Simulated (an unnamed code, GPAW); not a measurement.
# Te2Pt: what the settings do to the optical spectrum, part 2 of 2

Aim: to see which settings the spectrum of Te2Pt depends on. The cell is first relaxed with the unnamed code.

GPAW 26.7.0; DFT, RPBE, plane-wave PAW (GPAW data sets), scalar-relativistic, RPA, optical limit.

So far. Step 6 (Scissors of 0.5 eV): The static polarisability goes from 10.3 to 8.26 Å and the strongest peak goes from 5.20 to 5.70 eV. Step 7 (Fewer bands): The static polarisability goes from 10.3 to 10.2 Å.

**8. A changed input**

In this try the input is made faulty on purpose, to show what that does.

Input file df.py:

```python
from gpaw.response.df import DielectricFunction

df = DielectricFunction('full.gpw', frequencies={'type': 'nonlinear', 'domega0': 0.03, 'omega2': 8},
                        ecut=1,
                        eta=0.1,
                        nbands=56,
                        truncation='2D',
                        txt='df.txt')
for direction in ['x']:
    df.get_polarizability(xc='RPA', direction=direction, filename=f'df_{direction}.csv')
```

Started as:

```bash
> OMP_NUM_THREADS=1 python df.py
```

Numbers of over 12 decimals in the logs are rounded to 6 here.

The program printed:

```text
Using integrator: PointIntegrator
NonLinearFrequencyDescriptor(from 0.000 to 72.254 eV, 509 points)
Nonperiodic BCs:  [False False  True]
Using integrator: PointIntegrator
NonLinearFrequencyDescriptor(from 0.000 to 72.254 eV, 509 points)
Nonperiodic BCs:  [False False  True]

Calculating chi0 body with:
    Ground state adapter containing:
    Number of spins: 1
    Number of kpoints: 324
    Number of irreducible kpoints: 37
    Number of completely occupied states: 14
    Number of partially occupied states: 14

    Linear response parametrization:
    q_c: [0.0, 0.0, 0.0]
    Number of frequency points: 509
    Planewave cutoff: 1.0
    Number of bands: 56
    Number of planewaves: 3
    Broadening (eta): 0.1

Integrating chi0 body.

Symmetries of q_c:
    Direct symmetries (Uq -> q): 6
    Indirect symmetries (TUq -> q): 6
In total 12 allowed symmetries.

37 groups of equivalent kpoints. 88.580247% reduction.

Integral kind: spectral function

Calculating chi0 optical extensions with:
    Ground state adapter containing:
    Number of spins: 1
    Number of kpoints: 324
    Number of irreducible kpoints: 37
    Number of completely occupied states: 14
    Number of partially occupied states: 14

    Linear response parametrization:
    Number of frequency points: 509
    Planewave cutoff: 1.0
    Number of bands: 56
    Number of planewaves: 3
    Broadening (eta): 0.1
Integrating chi0 head and wings.

Symmetries of q_c:
    Direct symmetries (Uq -> q): 6
    Indirect symmetries (TUq -> q): 6
In total 12 allowed symmetries.

37 groups of equivalent kpoints. 88.580247% reduction.

Integral kind: spectral function wings
```

The run finished. A setting was moved off its sound value on purpose, so it serves as a test and not as the result.

The fault put into the input: a local-field cutoff so low that hardly any G vector is left.

The cure is to go back to the base run's input.

The static polarisability goes from 10.3 to 11.9 Å and the strongest peak goes from 5.20 to 5.17 eV.

The absorbance of the free sheet has structure finer than the step of the table below, so its rows give means over 0.5 eV, whole bins alone (the curve runs from 0 to 17.0 eV). Peaks (eV: height): sound run 1.45: 11.7, 2.24: 10.5, 3.38: 10.9, 5.22: 16.6, 9.96: 8.63; this run 1.45: 13.7, 2.24: 12.3, 3.34: 10.6, 5.17: 17.5, 9.89: 10.5.

The runs together. Table of absorbance of the free sheet by photon energy; means over each step:

| photon energy (eV) | sound run (%) | this run (%) |
| --- | --- | --- |
| 0.5 | 0.234 | 0.278 |
| 1.0 | 4.68 | 5.51 |
| 1.5 | 10.3 | 12.2 |
| 2.0 | 9.24 | 11.0 |
| 2.5 | 9.69 | 11.0 |
| 3.0 | 8.47 | 8.94 |
| 3.5 | 8.48 | 7.93 |
| 4.0 | 5.48 | 5.31 |
| 4.5 | 8.57 | 9.09 |
| 5.0 | 13.9 | 15.1 |
| 5.5 | 15.2 | 14.8 |
| 6.0 | 12.2 | 10.8 |
| 6.5 | 7.16 | 6.66 |
| 7.0 | 5.67 | 5.85 |
| 7.5 | 4.36 | 4.85 |
| 8.0 | 4.61 | 5.70 |
| 8.5 | 5.92 | 7.64 |
| 9.0 | 6.39 | 7.85 |
| 9.5 | 7.01 | 8.74 |
| 10.0 | 8.15 | 9.68 |
| 10.5 | 7.01 | 7.80 |
| 11.0 | 6.95 | 7.73 |
| 11.5 | 5.77 | 6.74 |
| 12.0 | 5.15 | 6.27 |
| 12.5 | 4.76 | 6.02 |
| 13.0 | 5.04 | 5.32 |
| 13.5 | 5.32 | 4.45 |
| 14.0 | 4.59 | 3.58 |
| 14.5 | 4.45 | 3.67 |
| 15.0 | 4.01 | 3.38 |
| 15.5 | 3.91 | 3.03 |
| 16.0 | 3.52 | 2.70 |
| 16.5 | 3.12 | 2.54 |

**9. Local-field cutoff, 15 eV**

Local fields come from the short-wavelength part of the response; the cutoff sets how many plane waves describe it.

Input file df.py:

```python
from gpaw.response.df import DielectricFunction

df = DielectricFunction('full.gpw', frequencies={'type': 'nonlinear', 'domega0': 0.03, 'omega2': 8},
                        ecut=15,
                        eta=0.1,
                        nbands=56,
                        truncation='2D',
                        txt='df.txt')
for direction in ['z']:
    df.get_polarizability(xc='RPA', direction=direction, filename=f'df_{direction}.csv')
```

Started as:

```bash
> OMP_NUM_THREADS=1 python df.py
```

The program printed:

```text
Using integrator: PointIntegrator
NonLinearFrequencyDescriptor(from 0.000 to 72.254 eV, 509 points)
Nonperiodic BCs:  [False False  True]
Using integrator: PointIntegrator
NonLinearFrequencyDescriptor(from 0.000 to 72.254 eV, 509 points)
Nonperiodic BCs:  [False False  True]

Calculating chi0 body with:
    Ground state adapter containing:
    Number of spins: 1
    Number of kpoints: 324
    Number of irreducible kpoints: 37
    Number of completely occupied states: 14
    Number of partially occupied states: 14

    Linear response parametrization:
    q_c: [0.0, 0.0, 0.0]
[...]
Calculating chi0 optical extensions with:
    Ground state adapter containing:
    Number of spins: 1
    Number of kpoints: 324
    Number of irreducible kpoints: 37
    Number of completely occupied states: 14
    Number of partially occupied states: 14

    Linear response parametrization:
    Number of frequency points: 509
    Planewave cutoff: 15.0
    Number of bands: 56
    Number of planewaves: 41
    Broadening (eta): 0.1
Integrating chi0 head and wings.

Symmetries of q_c:
    Direct symmetries (Uq -> q): 6
    Indirect symmetries (TUq -> q): 6
In total 12 allowed symmetries.

37 groups of equivalent kpoints. 88.580247% reduction.

Integral kind: spectral function wings
```

The local-field cutoff is low, so local fields may not be converged.

The Im polarisability per area has structure finer than the step of the table below, so its rows give means over 0.5 eV, whole bins alone (the curve runs from 0 to 17.0 eV). Peaks (eV: height): base run 4.65: 0.163, 11.33: 0.333, 16.13: 0.600; local-field cutoff, 15 eV 4.65: 0.160, 11.33: 0.311, 16.03: 0.614.

The runs together. The Im polarisability per area by photon energy; means over each step:

| photon energy (eV) | base run (Å) | local-field cutoff, 15 eV (Å) |
| --- | --- | --- |
| 0.5 | 6.4e-4 | 6.5e-4 |
| 1.0 | 0.00184 | 0.00188 |
| 1.5 | 0.00800 | 0.00834 |
| 2.0 | 0.0272 | 0.0282 |
| 2.5 | 0.0274 | 0.0272 |
| 3.0 | 0.0314 | 0.0322 |
| 3.5 | 0.0509 | 0.0503 |
| 4.0 | 0.0450 | 0.0451 |
| 4.5 | 0.123 | 0.123 |
| 5.0 | 0.103 | 0.101 |
| 5.5 | 0.0899 | 0.0894 |
| 6.0 | 0.120 | 0.118 |
| 6.5 | 0.121 | 0.121 |
| 7.0 | 0.114 | 0.121 |
| 7.5 | 0.137 | 0.145 |
| 8.0 | 0.127 | 0.112 |
| 8.5 | 0.153 | 0.134 |
| 9.0 | 0.178 | 0.159 |
| 9.5 | 0.198 | 0.178 |
| 10.0 | 0.193 | 0.174 |
| 10.5 | 0.223 | 0.210 |
| 11.0 | 0.284 | 0.267 |
| 11.5 | 0.309 | 0.284 |
| 12.0 | 0.263 | 0.240 |
| 12.5 | 0.290 | 0.246 |
| 13.0 | 0.262 | 0.210 |
| 13.5 | 0.229 | 0.219 |
| 14.0 | 0.278 | 0.274 |
| 14.5 | 0.324 | 0.330 |
| 15.0 | 0.409 | 0.415 |
| 15.5 | 0.479 | 0.480 |
| 16.0 | 0.563 | 0.579 |
| 16.5 | 0.512 | 0.524 |

**10. Result**

Missteps, static runs and runs along another axis are left out of this table.

Results by setting:

| no. | run | static polarisability along x (Å) |
| --- | --- | --- |
| 1 | dielectric function, RPA | 10.34 |
| 2 | scissors of 0.5 eV | 8.255 |
| 3 | fewer bands | 10.18 |

**11. Outcome**

- static polarisability along x: 10.3 Å
- strongest absorbance peak: 5.20 eV
- peak absorbance: 16.6 %

**Reading.** The static polarisability, missteps apart, moves most in “scissors of 0.5 eV” (-20 %) and “fewer bands” (-2 %). In the base run the highest peak of the absorbance is 16.6 % of normally incident light, at 5.20 eV (E ∥ x, up to 17 eV). Across the runs of step 10 the static polarisability along x runs from 8.26 Å (scissors of 0.5 eV) to 10.3 Å (dielectric function, RPA). Excitons and phonon-assisted transitions are missing; RPBE gaps are as a rule too small, which pulls the onset down and the polarisability up. Spin-orbit coupling is left out although heavy atoms are present. The sum runs over mesh points, so small or evenly spaced maxima can still be ripples of the mesh. The curves end at 17 eV, about where the summed bands run out. GPAW gives the polarisability directly, with the Coulomb interaction cut off across the sheet. In this version of GPAW the matrix elements of the optical limit are incomplete, which can lower ε − 1 by up to a tenth where first-row anions or d states rule, and shift it by more in d metals.

[Machine, clock and banner lines and Python warnings are left out of the logs.]

[Logs are printed without paths, hosts, clocks, repeated set-up lines and the standing remarks that a program may print on its own settings, such as how far it seeks lower states.]

[Hosts, paths, dates, database ids (printed as entryN), source tags and the programs' standing remarks are cut or masked in the printed files.]
